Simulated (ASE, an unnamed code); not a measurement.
# Molecular dynamics of BH7C4N2O2F2 (P2_1/c) (144 atoms), part 2 of 3

Wanted: a short trajectory of BH7C4N2O2F2 (P2_1/c) (144 atoms) with its pair distributions.

unnamed code; Kohn-Sham DFT, PBE+D3(BJ), PAW (set soft_2), plane waves.

The cell: 8 B, 56 H, 32 C, 16 N, 16 O and 16 F. Sampling is at Γ alone, for a cell whose shortest periodic width is 8 Å.

So far. Step 2 (Single point at the start): Neighbours are counted within 1.34 Å (H-C), 1.85 Å (C-C), 1.62 Å (C-N), 1.68 Å (C-O), 1.72 Å (F-B), 1.55 Å (N-O), 1.83 Å (O-B).

## (3) Dynamics started at 300 K

Without a thermostat the total energy must stay constant, which tests forces and time step. The time step is 0.5 fs, short enough for the stretching of bonds to hydrogen.

Input file input.yaml:

```yaml
crystal:
  lattice:
    - [13.4532, 0.0, 0.0]
    - [0.0, 13.5479, 0.0]
    - [-4.6659, 0.0, 7.55385]
  atoms:
    [... the 144 atom lines of step 2 ...]
kpoints:
  mp_grid: { grid: [1, 1, 1] }
hamiltonian:
  xc: pbe
  dispersion: d3bj
scf:
  occupations: { method: fixed }
output:
  forces: true
md:
  timestep: 0.5
  n_steps: 312
  ensemble: nve
  temperature: 300
  initial_velocities: maxwell_boltzmann
  seed: 4129
```

Command:

```
dft run input.yaml --threads 4 --pin off --max-ram 8192MiB --backend cpu --events-out ev --progress --plain --runs-dir out
```

Numbers of over 12 decimals in the logs are rounded to 6 here.

What it wrote:

```text
Warning: md: disabling space-group detection — thermal motion breaks the input geometry's symmetry, so no spatial operation reduces the k-mesh or symmetrises the density; time reversal is kept, so that k and −k are solved as one point where they differ and the mesh holds both, and exact exchange and, on two spinor components, a DFT+U term hold to it where the run has them: [...]
[...]
Crystal: 144 atoms, lattice volume = 1376.784 Å³
Basis set: ecut = 420 eV, 26881 PW (Γ), exchange–correlation on 180×192×120 points (8 copies of the dense FFT grid, shifted against one another)
Bands: 392, of which v1, the nominal top of the filled ones, is band 248 counted from 1 (247 counted from 0)
Symmetry: 1 space group operations
k-points: 1
[...]
SCF iter   1: F=—  HF=-38345.729333 eV  |F-HF|=—  |Δ(HF+E_count)|=         —  Δρ=6.57e-3  dr2=6.48e-1  ethr=1.77e-3  ⟨swp⟩=5.0  Hψ=1232  notcnv=0  defer=138
[...]
SCF iter   9: F=-38345.587846 eV  HF=-38345.587846 eV  |F-HF|=1.44e-7  |Δ(HF+E_count)|=   3.82e-7  Δρ=2.94e-6  dr2=8.61e-8  ethr=2.02e-11  ⟨swp⟩=3.0  Hψ=1287  notcnv=0
SCF 1 converged in 9 iterations: F = -38345.587846 eV  dr2 = 8.61e-8
[...]
md step     0: t =     0.00 fs  T =   300.0 K  F+E_penalty+E_count = -38345.58784588 eV  E_kin = 5.545254 eV  conserved = -38340.04259193 eV  (9 SCF iters)
[... from here on, the SCF cycles and remarks between the steps are left out ...]
md step     1: t =     0.50 fs  T =   296.2 K  F+E_penalty+E_count = -38345.51606926 eV  E_kin = 5.474951 eV  conserved = -38340.04111838 eV  (9 SCF iters, 3 dispersion substeps)
md step     2: t =     1.00 fs  T =   283.8 K  F+E_penalty+E_count = -38345.28350293 eV  E_kin = 5.246423 eV  conserved = -38340.03707944 eV  (9 SCF iters, 3 dispersion substeps)
md step     3: t =     1.50 fs  T =   266.2 K  F+E_penalty+E_count = -38344.95317657 eV  E_kin = 4.921344 eV  conserved = -38340.03183254 eV  (8 SCF iters, 3 dispersion substeps)
md step     4: t =     2.00 fs  T =   247.7 K  F+E_penalty+E_count = -38344.60664176 eV  E_kin = 4.579385 eV  conserved = -38340.02725714 eV  (8 SCF iters, 3 dispersion substeps)
md step     5: t =     2.50 fs  T =   232.1 K  F+E_penalty+E_count = -38344.31503527 eV  E_kin = 4.290079 eV  conserved = -38340.02495629 eV  (4 SCF iters, 3 dispersion substeps)
md step     6: t =     3.00 fs  T =   221.2 K  F+E_penalty+E_count = -38344.11459887 eV  E_kin = 4.089142 eV  conserved = -38340.02545639 eV  (4 SCF iters, 3 dispersion substeps)
md step     7: t =     3.50 fs  T =   214.8 K  F+E_penalty+E_count = -38343.99840923 eV  E_kin = 3.970395 eV  conserved = -38340.02801393 eV  (4 SCF iters, 3 dispersion substeps)
md step     8: t =     4.00 fs  T =   210.8 K  F+E_penalty+E_count = -38343.92722732 eV  E_kin = 3.896046 eV  conserved = -38340.03118168 eV  (4 SCF iters, 3 dispersion substeps)
md step     9: t =     4.50 fs  T =   206.5 K  F+E_penalty+E_count = -38343.85132904 eV  E_kin = 3.817690 eV  conserved = -38340.03363913 eV  (4 SCF iters, 3 dispersion substeps)
md step    10: t =     5.00 fs  T =   200.0 K  F+E_penalty+E_count = -38343.73108812 eV  E_kin = 3.696404 eV  conserved = -38340.03468396 eV  (9 SCF iters, 3 dispersion substeps)
md step    11: t =     5.50 fs  T =   190.1 K  F+E_penalty+E_count = -38343.54871803 eV  E_kin = 3.514507 eV  conserved = -38340.03421147 eV  (4 SCF iters, 3 dispersion substeps)
md step    12: t =     6.00 fs  T =   177.4 K  F+E_penalty+E_count = -38343.31085040 eV  E_kin = 3.278408 eV  conserved = -38340.03244208 eV  (4 SCF iters, 3 dispersion substeps)
md step    13: t =     6.50 fs  T =   163.2 K  F+E_penalty+E_count = -38343.04551894 eV  E_kin = 3.015802 eV  conserved = -38340.02971741 eV  (4 SCF iters, 3 dispersion substeps)
md step    14: t =     7.00 fs  T =   149.9 K  F+E_penalty+E_count = -38342.79650690 eV  E_kin = 2.770002 eV  conserved = -38340.02650527 eV  (4 SCF iters, 3 dispersion substeps)
md step    15: t =     7.50 fs  T =   140.2 K  F+E_penalty+E_count = -38342.61526117 eV  E_kin = 2.591731 eV  conserved = -38340.02352991 eV  (4 SCF iters, 3 dispersion substeps)
md step    16: t =     8.00 fs  T =   136.7 K  F+E_penalty+E_count = -38342.54884427 eV  E_kin = 2.527054 eV  conserved = -38340.02179026 eV  (3 SCF iters, 3 dispersion substeps)
md step    17: t =     8.50 fs  T =   140.8 K  F+E_penalty+E_count = -38342.62413859 eV  E_kin = 2.601899 eV  conserved = -38340.02223938 eV  (4 SCF iters, 3 dispersion substeps)
md step    18: t =     9.00 fs  T =   151.9 K  F+E_penalty+E_count = -38342.83349627 eV  E_kin = 2.808306 eV  conserved = -38340.02518990 eV  (4 SCF iters, 3 dispersion substeps)
md step    19: t =     9.50 fs  T =   167.7 K  F+E_penalty+E_count = -38343.13052969 eV  E_kin = 3.100604 eV  conserved = -38340.02992587 eV  (4 SCF iters, 3 dispersion substeps)
md step    20: t =    10.00 fs  T =   184.3 K  F+E_penalty+E_count = -38343.44141523 eV  E_kin = 3.406483 eV  conserved = -38340.03493207 eV  (9 SCF iters, 3 dispersion substeps)
md step    21: t =    10.50 fs  T =   197.5 K  F+E_penalty+E_count = -38343.68833713 eV  E_kin = 3.649787 eV  conserved = -38340.03855007 eV  (4 SCF iters, 3 dispersion substeps)
md step    22: t =    11.00 fs  T =   204.3 K  F+E_penalty+E_count = -38343.81526771 eV  E_kin = 3.775664 eV  conserved = -38340.03960407 eV  (4 SCF iters, 3 dispersion substeps)
md step    23: t =    11.50 fs  T =   203.9 K  F+E_penalty+E_count = -38343.80625082 eV  E_kin = 3.768464 eV  conserved = -38340.03778694 eV  (4 SCF iters, 3 dispersion substeps)
md step    24: t =    12.00 fs  T =   197.8 K  F+E_penalty+E_count = -38343.68992938 eV  E_kin = 3.656107 eV  conserved = -38340.03382275 eV  (4 SCF iters, 3 dispersion substeps)
[...]
md step   305: t =   152.50 fs  T =   175.7 K  F+E_penalty+E_count = -38343.27518981 eV  E_kin = 3.246811 eV  conserved = -38340.02837852 eV  (4 SCF iters, 3 dispersion substeps)
md step   306: t =   153.00 fs  T =   177.7 K  F+E_penalty+E_count = -38343.31331760 eV  E_kin = 3.283973 eV  conserved = -38340.02934432 eV  (4 SCF iters, 3 dispersion substeps)
md step   307: t =   153.50 fs  T =   180.9 K  F+E_penalty+E_count = -38343.37564553 eV  E_kin = 3.344357 eV  conserved = -38340.03128900 eV  (4 SCF iters, 3 dispersion substeps)
md step   308: t =   154.00 fs  T =   183.9 K  F+E_penalty+E_count = -38343.43200795 eV  E_kin = 3.398622 eV  conserved = -38340.03338610 eV  (4 SCF iters, 3 dispersion substeps)
md step   309: t =   154.50 fs  T =   184.7 K  F+E_penalty+E_count = -38343.44968403 eV  E_kin = 3.414931 eV  conserved = -38340.03475313 eV  (4 SCF iters, 3 dispersion substeps)
md step   310: t =   155.00 fs  T =   182.4 K  F+E_penalty+E_count = -38343.40699204 eV  E_kin = 3.372127 eV  conserved = -38340.03486552 eV  (9 SCF iters, 3 dispersion substeps)
md step   311: t =   155.50 fs  T =   176.8 K  F+E_penalty+E_count = -38343.30159184 eV  E_kin = 3.267876 eV  conserved = -38340.03371564 eV  (4 SCF iters, 3 dispersion substeps)
md step   312: t =   156.00 fs  T =   168.7 K  F+E_penalty+E_count = -38343.15088947 eV  E_kin = 3.119172 eV  conserved = -38340.03171784 eV  (9 SCF iters, 3 dispersion substeps)
SCF converged after 9 iterations
Free energy (F): -38343.150889 eV
[...]
Internal energy: -38343.150889 eV  (E = F + TS)
E sigma→0 (E₀):  -38343.150889 eV
Fermi energy:    0.661253 eV
[...]
--- Forces (eV/Å), atoms counted from 1 ---
  atom   1  B      0.60930786     0.15358366    -0.55067351
  atom   2  B     -0.87797481    -0.46774141     0.20299024
  atom   3  B      0.45211440     1.62891332     0.70097486
  atom   4  B     -1.18714759    -0.19588874     0.15302720
  atom   5  H      1.38375956     0.81787055     0.75142733
  atom   6  H      0.06509923    -0.25929542    -0.08803638
  atom   7  H      0.01236329     0.44560171    -0.15286853
  atom   8  H     -0.32733848     0.44569938    -0.29435938
  atom   9  H     -0.42390671     0.62514769    -0.47958717
  atom  10  H     -0.41640365     0.35065429     0.20112551
  atom  11  H      0.22126304     0.25123122     0.08599399
  atom  12  H     -0.12280861    -0.23045151    -0.26746680
  atom  13  H      0.38410191    -0.68087596    -0.78229978
  atom  14  H     -0.37882350     0.04714416     0.12706949
[...]
atom 143  F      0.22615654    -0.77585986     0.34286026
  atom 144  F     -0.17296298    -0.37655746    -0.46271708
  max |Σ_I F_I| component: 6.56e-5 eV/Å
--- MD trajectory: 312 steps, t = 0.0 → 156.0 fs ---
  final state: T = 168.7 K   F+E_penalty+E_count = -38343.15088947 eV   E_kin = 3.119172 eV
  conserved energy: peak-to-peak 2.080e-2 eV (1.445e-4 eV/atom) over 156.0 fs
```

The job ended after 36 min (4 threads of Arm Neoverse V2, shared host; peak memory 1.7 GiB).

The program notes that it switched symmetry off.

The trajectory, sampled:

| time (fs) | T (K) | potential (meV/atom) | conserved (meV/atom) |
| --- | --- | --- | --- |
| 0.0 | 300 | 0.0 | 0.00 |
| 10.5 | 197 | 13.2 | 0.03 |
| 21.0 | 170 | 16.7 | 0.05 |
| 31.0 | 170 | 16.8 | 0.09 |
| 41.5 | 162 | 17.9 | 0.10 |
| 52.0 | 138 | 21.0 | 0.11 |
| 62.5 | 161 | 17.9 | 0.10 |
| 73.0 | 159 | 18.2 | 0.10 |
| 83.0 | 166 | 17.3 | 0.10 |
| 93.5 | 148 | 19.6 | 0.10 |
| 104.0 | 168 | 17.0 | 0.09 |
| 114.5 | 166 | 17.3 | 0.10 |
| 125.0 | 139 | 20.8 | 0.11 |
| 135.0 | 160 | 18.1 | 0.09 |
| 145.5 | 161 | 18.0 | 0.08 |
| 156.0 | 169 | 16.9 | 0.08 |

Mean square displacement from the first frame to the last: B 0.046 Å², H 0.70 Å², C 0.050 Å², N 0.041 Å², O 0.053 Å², F 0.073 Å².

Mean square displacement against time lag:

| time lag (fs) | B (Å²) | C (Å²) | F (Å²) | H (Å²) | N (Å²) | O (Å²) |
| --- | --- | --- | --- | --- | --- | --- |
| 0.5 | 7.5e-6 | 9.8e-6 | 4.5e-6 | 1.1e-4 | 8.3e-6 | 6.5e-6 |
| 3.5 | 3.5e-4 | 4.6e-4 | 2.2e-4 | 0.00480 | 3.9e-4 | 3.1e-4 |
| 6.5 | 0.00111 | 0.00141 | 7.2e-4 | 0.0129 | 0.00124 | 0.00100 |
| 13.0 | 0.00326 | 0.00416 | 0.00258 | 0.0320 | 0.00368 | 0.00331 |
| 16.5 | 0.00419 | 0.00559 | 0.00385 | 0.0409 | 0.00493 | 0.00468 |
| 19.5 | 0.00469 | 0.00672 | 0.00501 | 0.0455 | 0.00595 | 0.00580 |
| 23.0 | 0.00503 | 0.00808 | 0.00644 | 0.0525 | 0.00720 | 0.00701 |
| 26.0 | 0.00523 | 0.00933 | 0.00770 | 0.0622 | 0.00839 | 0.00797 |
| 32.5 | 0.00605 | 0.0120 | 0.0105 | 0.0873 | 0.0111 | 0.00984 |
| 36.0 | 0.00688 | 0.0134 | 0.0121 | 0.104 | 0.0125 | 0.0108 |
| 39.0 | 0.00774 | 0.0145 | 0.0134 | 0.117 | 0.0136 | 0.0116 |
| 42.0 | 0.00863 | 0.0155 | 0.0147 | 0.129 | 0.0146 | 0.0124 |
| 45.5 | 0.00959 | 0.0169 | 0.0162 | 0.144 | 0.0156 | 0.0133 |
| 52.0 | 0.0109 | 0.0193 | 0.0187 | 0.174 | 0.0173 | 0.0148 |
| 55.0 | 0.0113 | 0.0202 | 0.0199 | 0.189 | 0.0179 | 0.0154 |
| 58.5 | 0.0117 | 0.0213 | 0.0212 | 0.207 | 0.0186 | 0.0159 |
| 61.5 | 0.0122 | 0.0221 | 0.0224 | 0.221 | 0.0191 | 0.0164 |
| 65.0 | 0.0129 | 0.0231 | 0.0239 | 0.235 | 0.0199 | 0.0170 |
| 71.5 | 0.0147 | 0.0253 | 0.0267 | 0.268 | 0.0212 | 0.0186 |
| 74.5 | 0.0157 | 0.0263 | 0.0280 | 0.284 | 0.0218 | 0.0195 |
| 78.0 | 0.0169 | 0.0274 | 0.0296 | 0.305 | 0.0225 | 0.0208 |

The drift taken off is the plain mean over atoms, not the centre of mass, so with hydrogen in the cell the heavy atoms' values at short lags are too large.

Over the second half of 156 fs the temperature averages 166 K with swings of 10 K r.m.s. The conserved energy stays within 0.14 meV/atom, peak to peak. From first frame to last H has the largest mean square displacement, 0.70 Å² at the end; the farthest move is 2.07 Å. The mean temperature of 166 K lies well off the 300 K of the input: without a thermostat, part of the starting kinetic energy flows into potential energy (about half from a start near a minimum). The run spans 0.16 ps, too short for its means to be equilibrium values.

## (4) Structure statistics late in the run

The g(r) is a mean over the second half; what follows it is taken at the last frame.

Bonds before and after, by the cutoffs listed below:

| pair | bonds before | bonds after | mean before (Å) | mean after (Å) | spread before (Å) | spread after (Å) |
| --- | --- | --- | --- | --- | --- | --- |
| H-C | 56 | 56 | 1.089 | 1.092 | 0.000 | 0.019 |
| C-C | 8 | 8 | 1.469 | 1.449 | 0.000 | 0.015 |
| C-N | 32 | 32 | 1.379 | 1.392 | 0.088 | 0.078 |
| C-O | 8 | 8 | 1.294 | 1.287 | 0.000 | 0.022 |
| F-B | 16 | 16 | 1.375 | 1.391 | 0.008 | 0.031 |
| N-O | 8 | 8 | 1.382 | 1.366 | 0.000 | 0.021 |
| O-B | 16 | 16 | 1.483 | 1.489 | 0.022 | 0.036 |

Density 1.58 g/cm³, 9.561 Å³ an atom.

Mean of 14 frames. g(r), total and by pair (bins of 0.2 Å):

| r (Å) | total | H-H | H-C | H-F | H-N | H-O | H-B |
| --- | --- | --- | --- | --- | --- | --- | --- |
| 1.00 | 1.62 | 0.00 | 9.40 | 0.00 | 0.00 | 0.00 | 0.00 |
| 1.20 | 1.12 | 0.00 | 4.97 | 0.00 | 0.00 | 0.00 | 0.00 |
| 1.40 | 1.94 | 0.00 | 0.00 | 0.00 | 0.00 | 0.00 | 0.00 |
| 1.60 | 0.21 | 0.18 | 0.00 | 0.00 | 0.00 | 0.00 | 0.00 |
| 1.80 | 0.81 | 5.33 | 0.00 | 0.00 | 0.01 | 0.00 | 0.00 |
| 2.00 | 0.49 | 0.45 | 0.00 | 0.02 | 4.73 | 0.11 | 0.00 |
| 2.20 | 0.73 | 0.44 | 0.45 | 0.34 | 3.45 | 0.42 | 0.00 |
| 2.40 | 1.31 | 0.60 | 0.44 | 1.33 | 0.43 | 0.87 | 0.00 |
| 2.60 | 0.72 | 0.64 | 1.44 | 1.68 | 0.43 | 0.95 | 0.11 |
| 2.80 | 0.83 | 0.80 | 0.99 | 1.79 | 0.94 | 0.96 | 0.64 |
| 3.00 | 0.76 | 0.83 | 0.83 | 1.62 | 0.30 | 0.99 | 0.86 |
| 3.20 | 0.95 | 0.86 | 1.07 | 1.27 | 0.32 | 1.16 | 1.25 |
| 3.40 | 1.06 | 0.82 | 0.86 | 1.38 | 0.67 | 1.65 | 1.44 |
| 3.60 | 1.15 | 1.30 | 0.63 | 1.03 | 1.00 | 1.10 | 1.63 |
| 3.80 | 1.02 | 0.95 | 0.65 | 0.84 | 0.94 | 1.04 | 2.79 |
| 4.00 | 0.99 | 0.81 | 1.04 | 1.09 | 0.51 | 1.10 | 1.85 |
| 4.20 | 1.10 | 0.92 | 1.11 | 1.29 | 0.63 | 1.94 | 2.00 |
| 4.40 | 1.08 | 0.87 | 1.12 | 1.29 | 1.02 | 1.78 | 1.44 |
| 4.60 | 1.06 | 1.02 | 1.06 | 1.15 | 1.34 | 1.35 | 1.01 |
| 4.80 | 1.04 | 0.94 | 0.96 | 1.03 | 1.39 | 1.06 | 1.58 |
| 5.00 | 0.98 | 0.74 | 1.04 | 1.05 | 1.35 | 0.84 | 1.12 |
| 5.20 | 0.98 | 0.78 | 1.10 | 0.97 | 1.23 | 0.79 | 0.83 |
| 5.40 | 1.00 | 0.91 | 1.10 | 0.86 | 1.19 | 0.97 | 0.88 |
| 5.60 | 0.95 | 0.97 | 1.13 | 0.93 | 1.21 | 1.02 | 0.82 |
| 5.80 | 0.91 | 0.99 | 1.04 | 0.92 | 0.94 | 0.97 | 0.34 |
| 6.00 | 0.97 | 1.09 | 1.13 | 0.73 | 0.96 | 0.91 | 0.42 |
| 6.20 | 0.95 | 1.09 | 1.09 | 0.79 | 0.89 | 0.72 | 0.48 |
| 6.40 | 1.04 | 1.10 | 1.10 | 1.06 | 0.95 | 0.78 | 0.71 |

Bonds by pair of elements; cutoffs follow the first minimum of g(r), held within bounds set by covalent radii, and pairs that aren't listed don't count as bonded:

| pair A-B | cutoff (Å) | bonds | mean length (Å) | spread (Å) | shortest (Å) | B about A | A about B |
| --- | --- | --- | --- | --- | --- | --- | --- |
| H-C | 1.34 | 56 | 1.09 | 0.019 | 1.04 | 1 | 1.75 |
| C-C | 1.85 | 8 | 1.45 | 0.015 | 1.43 | 0.5 | 0.5 |
| C-N | 1.79 | 32 | 1.39 | 0.078 | 1.26 | 1 | 2 |
| C-O | 1.73 | 8 | 1.29 | 0.022 | 1.25 | 0.25 | 0.5 |
| F-B | 1.72 | 16 | 1.39 | 0.031 | 1.35 | 1 | 2 |
| N-O | 1.55 | 8 | 1.37 | 0.021 | 1.34 | 0.5 | 0.5 |
| O-B | 1.83 | 16 | 1.49 | 0.036 | 1.42 | 1 | 2 |

How many atoms have how many bonded neighbours:

| element | mean | 1 | 2 | 3 | 4 |
| --- | --- | --- | --- | --- | --- |
| B | 4 | 0 | 0 | 0 | 8 |
| C | 3.5 | 0 | 0 | 16 | 16 |
| F | 1 | 16 | 0 | 0 | 0 |
| H | 1 | 56 | 0 | 0 | 0 |
| N | 2.5 | 0 | 8 | 8 | 0 |
| O | 2 | 0 | 16 | 0 | 0 |

Bond angles (no mean is given where the spread exceeds 20°):

| angle | count | mean (°) | spread (°) |
| --- | --- | --- | --- |
| H-C-N | 56 | 110 | 3.9 |
| H-C-H | 48 | 110 | 3.2 |
| F-B-O | 32 | 109 | 2.1 |
| C-N-C | 24 | 120 | 4 |
| C-C-N | 16 | 122 | 1.6 |

Bond length by coordination (bonds to H left out):

| element | coordination | atoms | mean bond length (Å) |
| --- | --- | --- | --- |
| C | 3 | 16 | 1.36 |
| C | 4 | 16 | 1.47 |
| N | 2 | 8 | 1.33 |
| N | 3 | 8 | 1.42 |

Rings of the network by King's shortest-path rule, up to 12 atoms, one path for each pair of neighbours; H, halogens, alkali and alkaline-earth atoms are left out, and the last column divides by all other atoms, bonded or not:

| ring size (atoms) | rings | per network atom |
| --- | --- | --- |
| 6 | 8 | 0.111 |

With the cutoffs above, all B atoms have 4, 50 % of C atoms have 3 and as many 4, all F atoms have 1 and all H atoms have 1 bonded neighbour. The H-C-N angle averages 110° with a spread of 4°. All rings counted have 6 atoms.

(Continued in part 3 of 3.)

[Logs are printed without paths, hosts, clocks, repeated set-up lines and the standing remarks that a program may print on its own settings, such as how far it seeks lower states.]

[Hosts, paths, dates, database ids (printed as entryN), source tags and the programs' standing remarks are cut or masked in the printed files.]
